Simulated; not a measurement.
# NaFeO2: which magnetic order is lowest, part 2 of 2

Wanted: the moments of NaFeO2 and the energy of each order that was tried.

Plane-wave spin-polarised DFT; first run at PBE with U = 4.5 eV on Fe d; each input names its own settings.

So far, largest site moment (μB): step 2 (start 1: ferro +) 3.95; step 3 (start 2: antiferro q=(1/2,1/2,1/2) +−) 3.95; step 4 (order 3, typed as antiferro q=(0,1/2,1/2) +−) 3.94.

In doubt: couplings from runs with rigid moments are approximate, which bears on exchange couplings and what follows from them.

### 5. Order 4, typed as antiferro q=(0,0,1/2) +−

Level of this step: PBE with U = 4.5 eV on Fe d; plane-wave spin-polarised DFT, collinear, PAW, self-consistent single point; PAW set soft_1.

The shells start from the occupation matrices of the lowest run so far, in the hope that the orders share one orbital state.

The cell is doubled to 8 atoms to hold this order.

This run holds the same structure in another cell (b 11.229 → 5.614 Å, c 10.815 → 11.229 Å, α 15.6 → 31.2°, β 27.4 → 31.2°).

File input.yaml:

```yaml
crystal:
  lattice:
    - [1.5090029946, 0.8712232851, 5.337054717]
    - [-1.5090029946, 0.8712232851, 5.337054717]
    - [0.0, -3.4848931404, 10.674109434]
  atoms:
    - { symbol: Na, position: [0.0, 0.0, 0.0] }
    - { symbol: Na, position: [0.0, 0.0, 0.5] }
    - { symbol: Fe, position: [0.5, 0.5, 0.25], spin: 4.0 }
    - { symbol: Fe, position: [0.5, 0.5, 0.75], spin: -4.0 }
    - { symbol: O, position: [0.76513884, 0.76513884, 0.38256942] }
    - { symbol: O, position: [0.76513884, 0.76513884, 0.88256942] }
    - { symbol: O, position: [0.23486116, 0.23486116, 0.11743058] }
    - { symbol: O, position: [0.23486116, 0.23486116, 0.61743058] }
magnetization:
  spin_polarized: true
kpoints:
  mp_grid: { grid: [10, 10, 5] }
hamiltonian:
  xc: pbe
  hubbard:
    occupation_matrices:
      a1_more:
        matrix:
          - [0.9979, 0.0003, 0.0002, -0.0001, -0.0002]
          - [0.0003, 0.9954, 0.0006, -0.0001, 0.0013]
          - [0.0002, 0.0006, 0.9947, 0.0014, -0.0001]
          - [-0.0001, -0.0001, 0.0014, 0.9974, 0.0]
          - [-0.0002, 0.0013, -0.0001, 0.0, 0.9974]
      a1_less:
        matrix:
          - [0.086, -0.0033, -0.0019, -0.0013, -0.0023]
          - [-0.0033, 0.2233, -0.0082, 0.0012, -0.1064]
          - [-0.0019, -0.0082, 0.2327, -0.1078, 0.0012]
          - [-0.0013, 0.0012, -0.1078, 0.1681, -0.0032]
          - [-0.0023, -0.1064, 0.0012, -0.0032, 0.1645]
    sites:
      - { site: 2, l: d, u_eff: 4.5, starting_ns: [{ spin: up, occupation_matrix: a1_more }, { spin: down, occupation_matrix: a1_less }] }
      - { site: 3, l: d, u_eff: 4.5, starting_ns: [{ spin: up, occupation_matrix: a1_less }, { spin: down, occupation_matrix: a1_more }] }
    projectors: ortho-atomic
  pseudopotentials: { kind: paw, paw: { folder: soft_1 } }
scf:
  occupations: { method: fermi_dirac, width: 0.05 }
  lower_state_search: "off"
checkpoint:
  write: ground.run
  compress: false
  write_wavefunctions: false
  write_every: 100000
```

The run is started by

```bash
$ dft run input.yaml --threads 4 --pin off --max-ram 8192MiB --backend cpu --events-out ev --progress --plain --runs-dir out
```

Numbers of over 12 decimals in the logs are rounded to 6 here.

Output:

```text
Warning: crystal.symmetry: narrowed to the stabiliser of the occupation matrices — unitary ops 4 → 2, anti-unitary 4 → 2; lowered by the specified shells (site 2, l: d), (site 3, l: d); largest admitted image defect 4.4e-16, smallest excluded 1.6e-2 — at a splitting's scale: the group the occupation matrices' own texture admits
[...]
Crystal: 8 atoms, lattice volume = 84.198 Å³
[...]
Free energy (F): -14201.189016 eV
[...]
Internal energy: -14201.189016 eV  (E = F + TS)
E sigma→0 (E₀):  -14201.189016 eV
Fermi energy:    9.812172 eV
[...]
--- Specified on-site occupations, and those of the state reported ---
  electrons in the specified blocks: 11.7148 specified, 11.7170 found
[...]
Occupation matrices written to <dir>
[key lines of the parts left out:]
SCF converged after 17 iterations
Magnetization: 0.0000 μB (37.0000 up, 37.0000 down)
```

Run time: 15 s. Hardware: 4 threads of Intel Xeon Platinum 8559C (Emerald Rapids), shared host; peak memory 1.6 GiB.

The run ends antiferromagnetic, with moments up to 3.94 μB, 3.11 meV an atom below the first run in free energy.

### 6. Run 5 (antiferro q=(0,1/2,1/2) +−)

An open shell under U can end in several orbital states, so this order is run again from the occupation matrices of the lowest run so far.

File input.yaml:

```yaml
crystal:
  lattice:
    - [1.5090029946, 0.8712232851, 5.337054717]
    - [-3.0180059892, 1.7424465702, 10.674109434]
    - [-1.5090029946, -0.8712232851, 10.674109434]
  atoms:
    - { symbol: Na, position: [0.0, 0.0, 0.0] }
    - { symbol: Na, position: [0.0, 0.5, 0.0] }
    - { symbol: Fe, position: [0.5, 0.0, 0.5], spin: 4.0 }
    - { symbol: Fe, position: [0.5, 0.5, 0.5], spin: -4.0 }
    - { symbol: O, position: [0.76513884, 0.0, 0.76513884] }
    - { symbol: O, position: [0.76513884, 0.5, 0.76513884] }
    - { symbol: O, position: [0.23486116, 0.0, 0.23486116] }
    - { symbol: O, position: [0.23486116, 0.5, 0.23486116] }
magnetization:
  spin_polarized: true
kpoints:
  mp_grid: { grid: [10, 5, 10] }
hamiltonian:
  xc: pbe
  hubbard:
    occupation_matrices:
      a1_more:
        matrix:
          - [0.9979, 0.0, -0.0004, 0.0002, 0.0]
          - [0.0, 0.9943, 0.0, 0.0, 0.0015]
          - [-0.0004, 0.0, 0.9957, 0.0012, 0.0]
          - [0.0002, 0.0, 0.0012, 0.9973, 0.0]
          - [0.0, 0.0015, 0.0, 0.0, 0.9974]
      a1_less:
        matrix:
          - [0.0859, 0.0, 0.0037, 0.0024, 0.0]
          - [0.0, 0.2375, 0.0, 0.0, -0.1087]
          - [0.0037, 0.0, 0.2185, -0.1059, 0.0]
          - [0.0024, 0.0, -0.1059, 0.1628, 0.0]
          - [0.0, -0.1087, 0.0, 0.0, 0.17]
    sites:
      - { site: 2, l: d, u_eff: 4.5, starting_ns: [{ spin: up, occupation_matrix: a1_more }, { spin: down, occupation_matrix: a1_less }] }
      - { site: 3, l: d, u_eff: 4.5, starting_ns: [{ spin: up, occupation_matrix: a1_less }, { spin: down, occupation_matrix: a1_more }] }
    projectors: ortho-atomic
  pseudopotentials: { kind: paw, paw: { folder: soft_1 } }
scf:
  occupations: { method: fermi_dirac, width: 0.05 }
  lower_state_search: "off"
checkpoint:
  write: ground.run
  compress: false
  write_wavefunctions: false
  write_every: 100000
```

Output:

```text
[...]
Crystal: 8 atoms, lattice volume = 84.198 Å³
Basis set: ecut = 420 eV, 1643 PW (Γ), FFT grids on a1, a2−a3, −2a1+a3
Bands: 50, of which v1, the nominal top of the filled ones, is band 37 counted from 1 (36 counted from 0)
Symmetry: 2 space group operations
k-points: 252 of 500
[...]
Starting moments: Σ|m| = 8 μB on 2 of 8 sites
[...]
Free energy (F): -14201.187245 eV
[...]
Internal energy: -14201.187245 eV  (E = F + TS)
E sigma→0 (E₀):  -14201.187245 eV
Fermi energy:    9.811903 eV
[...]
--- Specified on-site occupations, and those of the state reported ---
  electrons in the specified blocks: 11.7146 specified, 11.7166 found
[...]
Occupation matrices written to <dir>
[key lines of the parts left out:]
SCF converged after 18 iterations
Magnetization: 0.0000 μB (37.0000 up, 37.0000 down)
```

It took 18 s on 4 threads; peak memory 1.7 GiB.

The run ends antiferromagnetic, with moments up to 3.94 μB, 2.88 meV an atom below the first run in free energy.

It ends on the same state as the earlier run of this order.

### 7. Start 6: antiferro q=(1/2,1/2,1/2) +−

The same order again, its shells started from the orbital state of the lowest run.

input.yaml, the sections that differ from step 6:

```yaml
crystal:
  lattice:
    - [3.0180059892, 1.7424465702, 10.674109434]
    - [0.0, 1.7424465702, 10.674109434]
    - [1.5090029946, -0.8712232851, 10.674109434]
  atoms:
    - { symbol: Na, position: [0.0, 0.0, 0.0] }
    - { symbol: Na, position: [0.5, 0.0, 0.0] }
    - { symbol: Fe, position: [0.75, 0.5, 0.5], spin: 4.0 }
    - { symbol: Fe, position: [0.25, 0.5, 0.5], spin: -4.0 }
    - { symbol: O, position: [0.61743058, 0.76513884, 0.76513884] }
    - { symbol: O, position: [0.11743058, 0.76513884, 0.76513884] }
    - { symbol: O, position: [0.88256942, 0.23486116, 0.23486116] }
    - { symbol: O, position: [0.38256942, 0.23486116, 0.23486116] }
kpoints:
  mp_grid: { grid: [5, 10, 10] }
# magnetization, hamiltonian, scf, checkpoint: as in step 6
```

Output:

```text
[...]
Crystal: 8 atoms, lattice volume = 84.198 Å³
Basis set: ecut = 420 eV, 1595 PW (Γ)
Bands: 50, of which v1, the nominal top of the filled ones, is band 37 counted from 1 (36 counted from 0)
Symmetry: 4 space group operations
k-points: 141 of 500
[...]
Starting moments: Σ|m| = 8 μB on 2 of 8 sites
[...]
Free energy (F): -14201.168613 eV
[...]
Internal energy: -14201.168613 eV  (E = F + TS)
E sigma→0 (E₀):  -14201.168613 eV
Entropy (-TS):   -0.000000 eV (-0.000 meV/atom)
Fermi energy:    9.756601 eV
[...]
--- Specified on-site occupations, and those of the state reported ---
  electrons in the specified blocks: 11.7146 specified, 11.7105 found
[...]
Occupation matrices written to <dir>
[key lines of the parts left out:]
SCF converged after 15 iterations
Magnetization: 0.0000 μB (37.0000 up, 37.0000 down)
```

Run time: 9.6 s. Hardware: 4 threads; peak memory 1.4 GiB; 35 s of CPU time.

The run ends antiferromagnetic, with moments up to 3.95 μB, 0.556 meV an atom below the first run in free energy.

It ends on the same state as the earlier run of this order.

### 8. Order 7, typed as ferro +

An open shell under U can end in several orbital states, so this order is run again from the occupation matrices of the lowest run so far.

File input.yaml:

```yaml
crystal:
  lattice:
    - [1.5090029946, 0.8712232851, 5.337054717]
    - [-1.5090029946, 0.8712232851, 5.337054717]
    - [0.0, -1.7424465702, 5.337054717]
  atoms:
    - { symbol: Na, position: [0.0, 0.0, 0.0] }
    - { symbol: Fe, position: [0.5, 0.5, 0.5], spin: 4.0 }
    - { symbol: O, position: [0.76513884, 0.76513884, 0.76513884] }
    - { symbol: O, position: [0.23486116, 0.23486116, 0.23486116] }
magnetization:
  spin_polarized: true
kpoints:
  mp_grid: { grid: [10, 10, 10] }
hamiltonian:
  xc: pbe
  hubbard:
    occupation_matrices:
      a1_more:
        matrix:
          - [0.9979, 0.0, -0.0004, 0.0002, 0.0]
          - [0.0, 0.9943, 0.0, 0.0, 0.0015]
          - [-0.0004, 0.0, 0.9957, 0.0012, 0.0]
          - [0.0002, 0.0, 0.0012, 0.9973, 0.0]
          - [0.0, 0.0015, 0.0, 0.0, 0.9974]
      a1_less:
        matrix:
          - [0.0859, 0.0, 0.0037, 0.0024, 0.0]
          - [0.0, 0.2375, 0.0, 0.0, -0.1087]
          - [0.0037, 0.0, 0.2185, -0.1059, 0.0]
          - [0.0024, 0.0, -0.1059, 0.1628, 0.0]
          - [0.0, -0.1087, 0.0, 0.0, 0.17]
    sites:
      - { site: 1, l: d, u_eff: 4.5, starting_ns: [{ spin: up, occupation_matrix: a1_more }, { spin: down, occupation_matrix: a1_less }] }
    projectors: ortho-atomic
  pseudopotentials: { kind: paw, paw: { folder: soft_1 } }
scf:
  occupations: { method: fermi_dirac, width: 0.05 }
  lower_state_search: "off"
checkpoint:
  write: ground.run
  compress: false
  write_wavefunctions: false
  write_every: 100000
```

Output:

```text
[...]
Crystal: 4 atoms, lattice volume = 42.099 Å³
Basis set: ecut = 420 eV, 809 PW (Γ), FFT grids on a1−a3, a2−a3, a3
Bands: 25, of which v1, the nominal top of the filled ones, is band 19 counted from 1 (18 counted from 0)
Symmetry: 4 space group operations
k-points: 282 of 1000
[...]
Starting moments: Σ|m| = 4 μB on 1 of 4 sites
[...]
Free energy (F): -7100.582084 eV
[...]
Internal energy: -7100.582084 eV  (E = F + TS)
E sigma→0 (E₀):  -7100.582084 eV
Entropy (-TS):   -0.000000 eV (-0.000 meV/atom)
Fermi energy:    9.753985 eV
[...]
--- Specified on-site occupations, and those of the state reported ---
  electrons in the specified blocks: 5.8573 specified, 5.8547 found
[...]
Occupation matrices written to <dir>
[key lines of the parts left out:]
SCF converged after 15 iterations
Magnetization: 5.0000 μB (21.0000 up, 16.0000 down)
```

It took 8.2 s on 4 threads; peak memory 0.77 GiB; 29 s of CPU time.

The run ends ferromagnetic, with moments up to 3.95 μB.

It ends on the same state as the earlier run of this order.

### 9. Energies of the orders

Lowest of the starts tried; no proof of the ground state. Ranking, by row:

```
                 typed order        final state  order kept  energy over the lowest (meV an atom)  energy (meV a magnetic atom)  largest moment (μB)  net moment (μB a cell)  atoms
    antiferro q=(0,0,1/2) +-  antiferromagnetic         yes                                     0                             0                3.936                       0      8
  antiferro q=(0,1/2,1/2) +-  antiferromagnetic         yes                                 0.221                         0.885                3.937                       0      8
antiferro q=(1/2,1/2,1/2) +-  antiferromagnetic         yes                                  2.55                          10.2                3.953                       0      8
                     ferro +      ferromagnetic         yes                                 3.106                         12.43                3.954                       5      4
```

### 10. Do the couplings give these energies?

Couplings from a run on the lowest state (rigid moments), for some of the shells:

```
 pair  distance (Å)  mean J (meV)  range within the shell (meV)
Fe–Fe          3.02         -8.75                          0.51
Fe–Fe          5.23        -0.348                         0.026
Fe–Fe          5.61       -0.0403                             0
Fe–Fe          6.04        -0.995                         0.040
Fe–Fe          6.37        -0.137                        0.0090
Fe–Fe          7.05       -0.0496                             0
Fe–Fe          7.98       0.00425                             0
Fe–Fe          8.24      -0.00150                             0
```

With E = −Σ J e·e over ordered pairs, summed pair by pair out to 11.63 Å, the orders cost (meV a magnetic atom):

```
                 typed order  self-consistent  from the couplings
    antiferro q=(0,0,1/2) +-              0.0                 0.0
  antiferro q=(0,1/2,1/2) +-              0.9                -0.8
antiferro q=(1/2,1/2,1/2) +-             10.2                70.4
                     ferro +             12.4                73.8
```

### 11. Results

| Item | Value |
| --- | --- |
| lowest state found | antiferromagnetic (typed antiferro q=(0,0,1/2) +−) |
| largest site moment in that state | 3.94 μB |
| net moment a cell in that state | 0 μB |
| next state | antiferromagnetic, 0.885 meV a magnetic atom higher |

In words: Of the runs that finished, the antiferromagnetic state from the start «antiferro q=(0,0,1/2) +−» lies lowest, with moments up to 3.94 μB, 0.89 meV a magnetic atom below the next, another antiferromagnetic state. The two lowest states lie so close that the mesh, the functional or spin–orbit coupling could swap them. The moments on Fe change by no more than 1 % between the orders, so they keep their size. A coupling run on the lowest state with moments reads a negative rotation (-30 meV a cell at q = (0.14, -0.50, -0.29) of its cell, a point of a coarse mesh), so another order, collinear or not, may lie lower; for orders in the ranking the self-consistent energies outweigh this reading. The couplings rank the orders otherwise than the self-consistent runs; why was not tested.

To bear in mind: Only the starts of this study were tried, which is no proof of the ground state: further patterns and wavevectors are not in the ranking. The cell is a computed entry of a database, at its computed volume; whether it is the phase that this substance takes at low temperature was not checked, so the results belong to this structure alone. The program's own search for lower states was off in the run that this rests on.

[Logs and program files are shortened in this print: banners, set-up blocks, solver, clock and traceback lines can be left out without a mark of their own.]

[Logs are printed without paths, hosts, clocks, repeated set-up lines and the standing remarks that a program may print on its own settings, such as how far it seeks lower states.]

[Hosts, paths, dates, database ids (printed as entryN), source tags and the programs' standing remarks are cut or masked in the printed files.]

[Where a cell is said to come from a database of computed structures, the database is the Materials Project.]
